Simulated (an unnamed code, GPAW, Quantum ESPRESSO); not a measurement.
# Monolayer H-TaSe2: surface electronic structure, part 7 of 9

Wanted: the bands by layer, the work function or ionisation potential, and valence spectra of monolayer H-TaSe2. The plain 1×1 cell leaves out the charge-density wave that the real sheet forms. Spin–orbit coupling is left out of the bands unless a step names it.

From the literature, measured:
- Band energy, upper non-dispersive band, below Fermi level: 0.3 eV (ARPES; MBE-grown monolayer on bilayer graphene; 10 K; Weak non-dispersive state, seen in the graphene K-point spectrum and overlapping graphene pi bands; charge density wave phase). “Controlling structure and interfacial interaction of monolayer TaSe2 on bilayer graphene”, 2024, pmc:11018566.
- Band energy, first non-dispersive CDW state, below Fermi level: 0.3 eV (ARPES; MBE monolayer on bilayer graphene; Weak non-dispersive feature seen near graphene K point, overlapping graphene pi bands; charge-density-wave phase on a substrate.). “Controlling structure and interfacial interaction of monolayer TaSe2 on bilayer graphene”, 2024, arxiv:2407.19207.

unnamed code, Quantum ESPRESSO 7.5 and GPAW 26.7.0; DFT, PBEsol, plane-wave PAW, default files, scalar-relativistic (the session's first sound run).

So far, work function, upper face (eV): step 3 (relaxing the atoms, PBEsol) 5.42; step 4 (layer-resolved bands, DOS and potential, PBEsol) 5.48; step 6 (Quantum ESPRESSO: planar potential) 5.48.

### 9. GPAW, plane waves

This step: DFT, PBEsol, PAW datasets of GPAW, plane waves, scalar-relativistic (GPAW 26.7.0).

GPAW, with its own PAW datasets and plane waves, is a further check on the main run's cell.

The input, run.py:

```python
import json
import numpy as np
from ase import Atoms
from ase.parallel import paropen
from gpaw import GPAW, PW, FermiDirac, Mixer, MixerDif, setup_paths

setup_paths.insert(0, '.')
atoms = Atoms(['Se', 'Ta', 'Se'],
              cell=[[3.43, 0.0, 0.0], [-1.715, 2.970467, 0.0], [0.0, 0.0, 18.35544]],
              scaled_positions=[[0.333333, 0.666667, 0.590384], [0.0, -0.0, 0.5], [0.333333, 0.666667, 0.409616]],
              pbc=(True, True, True),
              magmoms=[0.0, -0.6, 0.0])
params = dict(mode=PW(420),
              xc='PBEsol',
              kpts={'size': (12, 12, 1), 'gamma': True},
              occupations=FermiDirac(0.02),
              nbands=-8,
              maxiter=200,
              txt='gs.txt',
              mixer=MixerDif(0.05, 8, 80))
atoms.calc = calc = GPAW(**params)
atoms.get_potential_energy()
ef = calc.get_fermi_level()
nk, ns = len(calc.get_ibz_k_points()), calc.get_number_of_spins()
out = dict(free=atoms.get_potential_energy(force_consistent=True), ef=ef, nel=calc.get_number_of_electrons(), cell=atoms.cell[:], frac=atoms.get_scaled_positions(wrap=False),
           eig=[[calc.get_eigenvalues(k, s) for k in range(nk)] for s in range(ns)], forces=atoms.get_forces(apply_constraint=False), moments=atoms.get_magnetic_moments())
out['v'] = calc.get_electrostatic_potential().mean(axis=(0, 1))
out['site_potential'] = calc.get_atomic_electrostatic_potentials()
dos = calc.dos(shift_fermi_level=False)
e = ef + np.arange(-30, 12, 0.05)
out['e'], out['dos'] = e - ef, dos.raw_dos(e, width=0.12)
kpts = [[0.333333, 0.333333, 0.0], [0.316667, 0.316667, 0.0], [0.3, 0.3, 0.0], [0.283333, 0.283333, 0.0], ..., [0.35, 0.3, 0.0]]  # list cut here
bands = calc.fixed_density(kpts=kpts, symmetry='off', txt='bands.txt', convergence={'bands': -2})
out['band_e'] = [[bands.get_eigenvalues(k, s) for k in range(len(kpts))] for s in range(ns)]
bands.write('bands.gpw', mode='all')
with paropen('out.json', 'w') as f:
    json.dump(out, f, default=lambda a: a.tolist())
```

On the command line:

```sh
> gpaw-setup -f PBEsol Se > setup.log
> gpaw-setup -f PBEsol Ta > setup.log
> OMP_NUM_THREADS=1 mpirun -n 4 gpaw python run.py > run.log
```

Numbers of over 12 decimals in the logs are rounded to 6 here.

What it wrote:

```text
__  _  _
 | _ |_)|_||  |
 |__||  | ||/\| - 26.7.0

units:  Angstrom and eV
cores:  4
OpenMP: True

Versions:

Paths:

Git-hashes:

OMP_NUM_THREADS: 1

Environment variables:
  GPAW_CPUPY:          False
  GPAW_DEBUG:          False
  GPAW_MPI_BACKEND:    cgpaw
  GPAW_MPI_OPTIONS:    None
  GPAW_NO_C_EXTENSION: False
  GPAW_NO_GPU_MPI:     False
  GPAW_TRACE:          False
  GPAW_USE_GPUS:       False

Input parameters:
  mode=PW(ecut=420.0),
  kpts=MonkhorstPack(size=(12, 12, 1), gamma=True),
  maxiter=200,
  mixer=Pulay(name='pulay', nmaxold=8, beta=0.05, weight=80, sigma=0.015, g_ss=None),
  nbands=-8,
  occupations=Occupations(name='fermi-dirac', width=0.02, fixmagmom=False),
  xc=XC(name='PBEsol')

Diagonalizing LCAO Hamiltonian
Converting LCAO to pw mode

         Se

       Ta
         Se

Atoms  # Å, Bohr magnetons
|   | symbol |         x |        y |         z |    initial magnetic moments |
|---|--------|-----------|----------|-----------|-----------------------------|
| 0 |     Se | -0.000002 | 1.980312 | 10.836758 | ( 0.0000,  0.0000,  0.0000) |
| 1 |     Ta |  0.000000 | 0.000000 |  9.177720 | ( 0.0000,  0.0000, -0.6000) |
| 2 |     Se | -0.000002 | 1.980312 |  7.518682 | ( 0.0000,  0.0000,  0.0000) |

Unit cell  # Å
| periodic |         x |        y |         z |   lengths |     angles |
|----------|-----------|----------|-----------|-----------|------------|
|      yes |  3.430000 | 0.000000 |  0.000000 |  3.430000 |  90.000000 |
|      yes | -1.715000 | 2.970467 |  0.000000 |  3.430000 |  90.000000 |
|      yes |  0.000000 | 0.000000 | 18.355440 | 18.355440 | 120.000001 |

Number of symmetries: 2
Symmetry operations  # r_c * U_cc + t_c -> r_c
|   | kind |            matrix            |
|---|------|------------------------------|
| 0 |  E   |  1, 0, 0,  0, 1, 0,  0, 0, 1 |
| 1 |  σ   |  1, 0, 0,  0, 1, 0,  0, 0,-1 |

BZ-sampling:
  Number of BZ points: 144
  Number of IBZ points: 74

  Monkhorst-Pack size: [12, 12, 1]
  Monkhorst-Pack shift: [0.041667, 0.041667, 0.0]

K-points  # in reciprocal-cell coordinates
|     |                                coordinates |     weight |
|-----|--------------------------------------------|------------|
|   0 | ( -0.00000000,  -0.00000000,   0.00000000) | 0.00694444 |
|   1 | ( -0.00000000,   0.08333333,   0.00000000) | 0.01388889 |
|   2 | ( -0.00000000,   0.16666667,   0.00000000) | 0.01388889 |
|   3 | ( -0.00000000,   0.25000000,   0.00000000) | 0.01388889 |
|   4 | ( -0.00000000,   0.33333333,   0.00000000) | 0.01388889 |
|   5 | ( -0.00000000,   0.41666667,   0.00000000) | 0.01388889 |
|   6 | ( -0.00000000,   0.50000000,   0.00000000) | 0.00694444 |
|   7 | (  0.08333333,  -0.41666667,   0.00000000) | 0.01388889 |
|   8 | (  0.08333333,  -0.33333333,   0.00000000) | 0.01388889 |
|   9 | (  0.08333333,  -0.25000000,   0.00000000) | 0.01388889 |
| ... |                                            |            |
|  73 | (  0.50000000,   0.50000000,   0.00000000) | 0.00694444 |

Plane wave coefficients: 3668
Cutoff: 420.0 eV

Spin-components: 2 (collinear spins)
Bands:           21
Projectors:      16
Spin-degeneracy: 1
Datatype:        complex128

  Storage: CPU
  Wave functions: 180_860_736 bytes (45_215_184 per core)
  Projectors: 99_042_784 bytes (24_760_696 per core)

Parallelization:
  kpt:    4
  domain: 1
  band:   1

Density:
  Valence electrons: 25.0
  Components: 2
  Grid points: [18 18 90]
  Charge: 0.0  # |e|

Potential:
  Grid points: [18 18 90]

species:
  Se:
    name:    Selenium
    Z:       34.0
    valence: 6
    core:    28
    charge:  0.0  # [|e|]
    compensation charges:
      type: gauss
      rc: 0.27  # [Å]
      lmax: 2
    cutoffs:
      filter: 1.77  # [Å]
      core: 2.67  # [Å]
    projectors
    | kind |    occ | energy [eV] | rcut [Å] |
    |------|--------|-------------|----------|
    |   4s |  2.000 |     -17.281 |    0.847 |
    |   4p |  4.000 |      -6.511 |    1.005 |
    |    s |        |       9.930 |    0.847 |
    |    p |        |      20.700 |    1.005 |
    |    d |        |       0.000 |    0.847 |

    Using partial waves for Se as LCAO basis

  Ta:
    name:    Tantalum
    Z:       73.0
    valence: 13
    core:    60
    charge:  0.0  # [|e|]
    compensation charges:
      type: gauss
      rc: 0.42  # [Å]
      lmax: 2
    cutoffs:
      filter: 2.36  # [Å]
      core: 3.45  # [Å]
    projectors
    | kind |    occ | energy [eV] | rcut [Å] |
    |------|--------|-------------|----------|
    |   5s |  2.000 |     -72.818 |    1.365 |
    |   6s |  2.000 |      -5.457 |    1.365 |
    |   5p |  6.000 |     -39.444 |    1.349 |
    |   6p |  0.000 |      -1.369 |    1.349 |
    |   5d |  3.000 |      -3.632 |    1.307 |
    |    d |        |      23.579 |    1.307 |

    Using partial waves for Ta as LCAO basis

Reference energy: -556162.803519  # eV

eigensolver:
  PPCG
  Converge bands: occupied
  niter=2

density mixing:
  Pulay-Mixer
  Linear mixing parameters: 0.05
  Old densities: 8
  Fourier metric: weight=80, sigma=0.015

occupation numbers:
  Fermi-Dirac:
    width: 0.0200  # eV

poisson solver:
  ecut: 3360.0  # eV

xc functional:
  name: PBEsol with 2 nearest neighbor stencil

convergence criteria:
- Maximum [total energy] change in last 3 cyles: 0.0005 eV / valence electron
- Maximum integral of absolute [dens]ity change: 0.0001 electrons / valence electron
- Maximum integral of absolute [eigenst]ate change: 4e-08 eV^2 / valence electron
maximum number of iterations: 200

SCF iterations
|iter     |      energy | eigst |  dens |  magmom |
|---------|-------------|-------|-------|---------|
|iter:   1|  -20.978704 | -0.05 |       |  -0.5990|
|iter:   2|  -20.927341 | -1.78 | -1.11 |  -0.5824|
|iter:   3|  -20.709369 | -1.64 | -1.14 |  -0.4724|
|iter:   4|  -20.693171 | -2.80 | -1.40 |  -0.4394|
|iter:   5|  -20.693071 | -2.56 | -1.48 |  -0.3592|
|iter:   6|  -20.694034c| -2.78 | -1.69 |  -0.2443|
|iter:   7|  -20.693154c| -4.11 | -2.06 |  -0.2438|
|iter:   8|  -20.694930c| -4.39 | -2.12 |  -0.1895|
|iter:   9|  -20.696484c| -4.07 | -2.23 |  -0.1459|
|iter:  10|  -20.698371c| -4.48 | -2.35 |  -0.0741|
|iter:  11|  -20.698502c| -5.44 | -2.61 |  -0.0641|
|iter:  12|  -20.698039c| -5.52 | -2.73 |  -0.0894|
|iter:  13|  -20.698901c| -4.51 | -2.61 |  -0.0203|
|iter:  14|  -20.698939c| -5.35 | -3.18 |  -0.0036|
|iter:  15|  -20.698941c| -6.51 | -3.54 |  -0.0006|
|iter:  16|  -20.698942c| -5.90 | -3.63 |  +0.0083|
|iter:  17|  -20.698945c| -6.57 | -3.75 |  +0.0004|
|iter:  18|  -20.698945c| -7.56c| -4.51c|  -0.0001|

Converged in 18 steps
Energy contributions relative to reference atoms: (reference = -556162.803519)

Energy contributions:
  Kinetic:          23.642078
  Coulomb:         -24.373791
  Zero:             -0.380617
  External:          0.000000
  Xc:              -19.585226
  Entropy:          -0.002779
  Spinorbit:         0.000000
  ----------------------------
  Free energy:     -20.700334
  Extrapolated:    -20.698945

dipole moment: (-10.104106, -8.389578, 0.000124)  # |e|*Ang

Total magnetic moment: (0.000000, 0.000000, -0.000073)

Local magnetic moments
|        x |        y |         z |
|----------|----------|-----------|
| 0.000000 | 0.000000 |  0.000106 |  # Se   0
| 0.000000 | 0.000000 | -0.000216 |  # Ta   1
| 0.000000 | 0.000000 |  0.000106 |  # Se   2

Fermi level: -1.061
Eigenvalues  # (at kpt = [-0.000, -0.000, 0.000])
| band index |      eig [eV] | occ [0-1] |      eig [eV] | occ [0-1] |
|------------|---------------|-----------|---------------|-----------|
|          0 |       -68.854 |     1.000 |       -68.854 |     1.000 |
|        ... |               |           |               |           |
|          4 |       -15.145 |     1.000 |       -15.145 |     1.000 |
|          5 |       -13.879 |     1.000 |       -13.878 |     1.000 |
|          6 |        -6.536 |     1.000 |        -6.536 |     1.000 |
|          7 |        -2.984 |     1.000 |        -2.984 |     1.000 |
|          8 |        -2.984 |     1.000 |        -2.984 |     1.000 |
|          9 |        -2.589 |     1.000 |        -2.589 |     1.000 |
|         10 |        -1.868 |     1.000 |        -1.868 |     1.000 |
|         11 |        -1.868 |     1.000 |        -1.868 |     1.000 |
|         12 |        -0.324 |     0.000 |        -0.324 |     0.000 |
|         13 |         2.273 |     0.000 |         2.273 |     0.000 |
|         14 |         2.273 |     0.000 |         2.273 |     0.000 |
|         15 |         2.421 |     0.000 |         2.421 |     0.000 |
|         16 |         2.421 |     0.000 |         2.421 |     0.000 |
|         17 |         3.215 |     0.000 |         3.215 |     0.000 |
|         18 |         4.178 |     0.000 |         4.178 |     0.000 |
|         19 |         4.267 |     0.000 |         4.267 |     0.000 |
|         20 |         5.213 |     0.000 |         5.213 |     0.000 |

No gap
No difference between direct/indirect transitions

Forces  # eV/Ang
|        x |        y |        z |
|----------|----------|----------|
|  0.00001 | -0.00001 |  0.11668 |  # Se   0
| -0.00002 |  0.00002 |  0.00000 |  # Ta   1
|  0.00001 | -0.00001 | -0.11668 |  # Se   2

  Forces:  0.138  #

Max RSS: 345.277  # MiB
```

Numbers from this step:

```
free energy               : -20.70 eV
Fermi energy              : -1.061 eV
work function, upper face : 5.492 eV
work function, lower face : 5.492 eV
DOS at the Fermi level    : 2.586 states/eV/cell
```

A(k,E), total, spin up over k along the path and E. Zero: Fermi level.

Ten even steps from '_' (0.01 eV⁻¹) to '@' (5.43 eV⁻¹), each cell a mean:
```
::..________..::..__..::::::..____::::..____..::--==--....::
--====--..______..::....::....::::..__::::::::::::::--====--
____..::==++====--==##@@@@@@%%++====--::--========--..______
____::::::::::--++==::..____::--========::..______..::::____
::::________....________________________________________::::
____________________________________________________________
________________________....________________________________
::::::__________::::::::..::::::::__________________..::::::
______::::::::::..________________::::..____....::::..______
__________....::::::--======--::..____::--------..__________
____..::::::......::--::::::::--====++++==--::::==::....____
::::..____::::::====++******++==----::............--::::::::
..____..::..::----::--......--::::..__..::::::::::::--......
::--====::::::::..::__________..::::..____________..::==--::
--==--::::::......______________..::..::::::::::::::::::----
::....::------..____________________::------::........__..::
++++==::::::::::..______________..::::::____......::::--==++
____....________..::::......::::..______::::______..::::..__
______________________......________________::::::..________
____________________________________________________________
____________________________________________________________
____________________________________________________________
```
Columns: k along the path (Å⁻¹) from 0 to 2.89; rows upwards: E (eV) from -7.7 to 4.72.

Peaks of A(k,E) at the labelled points: for each region the eleven nearest the zero at most, each over 6 % of that point's highest, and the highest may be left out; weight and spread sum the levels within three half widths or 0.3 eV, so near peaks share levels. Peaks of the spectral function, the first 40 of 75 rows:

```csv
point,weight on,E (eV),A (1/eV),weight near the peak,rms spread of levels (eV)
K,total,-4.62,11.86,4,0.029
K,total,-3.8,6.793,2,0
K,total,-3.28,6.88,2,0
K,total,-2.72,6.705,2,0
K,total,-1.64,6.442,2,0
K,total,0.72,6.435,2,0
K,total,2.2,6.416,2,0
K,total,3.82,6.68,2,0
K,total,4.32,6.64,2,0
K,top,-4.62,3.706,1.247,0.029
K,top,-3.8,2.076,0.613,0
K,top,-3.28,1.854,0.527,0
K,top,-2.72,2.745,0.833,0
K,top,-1.64,1.954,0.606,0
K,top,0.72,0.835,0.258,0
K,top,2.2,0.362,0.108,0
K,top,3.82,1.94,0.595,0
K,top,4.32,1.065,0.31,0
K,middle,-4.64,0.979,0.321,0.028
K,middle,-3.8,1.023,0.296,0
K,middle,-3.28,1.954,0.599,0
K,middle,-1.64,0.784,0.241,0
K,middle,0.72,3.736,1.166,0
K,middle,2.2,3.958,1.241,0
K,middle,3.82,1.417,0.397,0
K,middle,4.32,3.293,1.019,0
Γ,total,-5.48,6.378,2,0
Γ,total,-1.92,13.23,4,0
Γ,total,-1.54,7.353,2,0
Γ,total,-0.8,12.94,4,0
Γ,total,0.74,6.486,2,0
Γ,total,3.36,17.16,8,0.074
Γ,total,3.46,17.21,8,0.074
Γ,total,4.28,6.774,2,0
Γ,top,-5.48,1.5,0.47,0
Γ,top,-1.92,2.327,0.681,0
Γ,top,-1.52,2.297,0.664,0
Γ,top,-0.8,3.417,1.057,0
Γ,top,0.74,1.592,0.49,0
Γ,top,3.36,4.984,2.412,0.074
```

From the Fermi level. The planar mean, electrostatic potential by z:

```csv
z (Å),"planar mean, electrostatic potential (eV)"
0.0,5.49
0.5,5.49
1.0,5.49
1.5,5.49
2.0,5.49
2.5,5.49
3.0,5.49
3.5,5.49
4.0,5.49
4.5,5.49
5.0,5.47
5.5,5.38
6.0,4.99
6.5,3.15
7.0,-4.47
7.5,-18.0
8.0,-7.91
8.5,-6.80
9.0,-17.6
9.5,-14.6
10.0,-5.25
10.5,-11.5
11.0,-15.7
11.5,-1.19
12.0,3.98
12.5,5.17
13.0,5.42
13.5,5.48
14.0,5.49
14.5,5.49
15.0,5.49
15.5,5.49
16.0,5.49
16.5,5.49
17.0,5.49
17.5,5.49
18.0,5.49
```

The DOS has structure finer than the step of the table below, so its rows give means over 0.5 eV, whole bins alone (the curve runs from -15.3 to 5 eV). Peaks (eV: height): -12.20: 4.59, -3.60: 4.27, -2.70: 4.53, -1.40: 6.98, 3.10: 6.01, 3.90: 3.52, 4.90: 3.52.

Table of DOS by E, zero at the Fermi level; means over each step:

```csv
E (eV),DOS (states/eV/cell)
-15.0,0
-14.5,0.00275
-14.0,0.391
-13.5,0.658
-13.0,1.17
-12.5,3.67
-12.0,2.11
-11.5,1.0e-3
-11.0,0
-10.5,0
-10.0,0
-9.5,0
-9.0,0
-8.5,0
-8.0,0
-7.5,0
-7.0,0
-6.5,0
-6.0,0.0147
-5.5,0.921
-5.0,1.95
-4.5,2.33
-4.0,2.34
-3.5,2.74
-3.0,1.65
-2.5,3.14
-2.0,1.91
-1.5,4.30
-1.0,2.42
-0.5,0.878
0.0,2.29
0.5,1.04
1.0,0.0760
1.5,0
2.0,0.0375
2.5,1.44
3.0,4.50
3.5,3.66
4.0,2.55
4.5,1.29
```

Levels are drawn here with a half width of 0.1 eV, so heights of A(k,E) don't compare between steps with other widths.

(Continued in part 8 of 9.)

[Logs are printed without paths, hosts, clocks, repeated set-up lines and the standing remarks that a program may print on its own settings, such as how far it seeks lower states.]

[Hosts, paths, dates, database ids (printed as entryN), source tags and the programs' standing remarks are cut or masked in the printed files.]

[Maps of the electrostatic potential energy from the unnamed code leave out the sawtooth potential of an applied field or a dipole correction, so their vacuum need not be flat; work functions include it.]
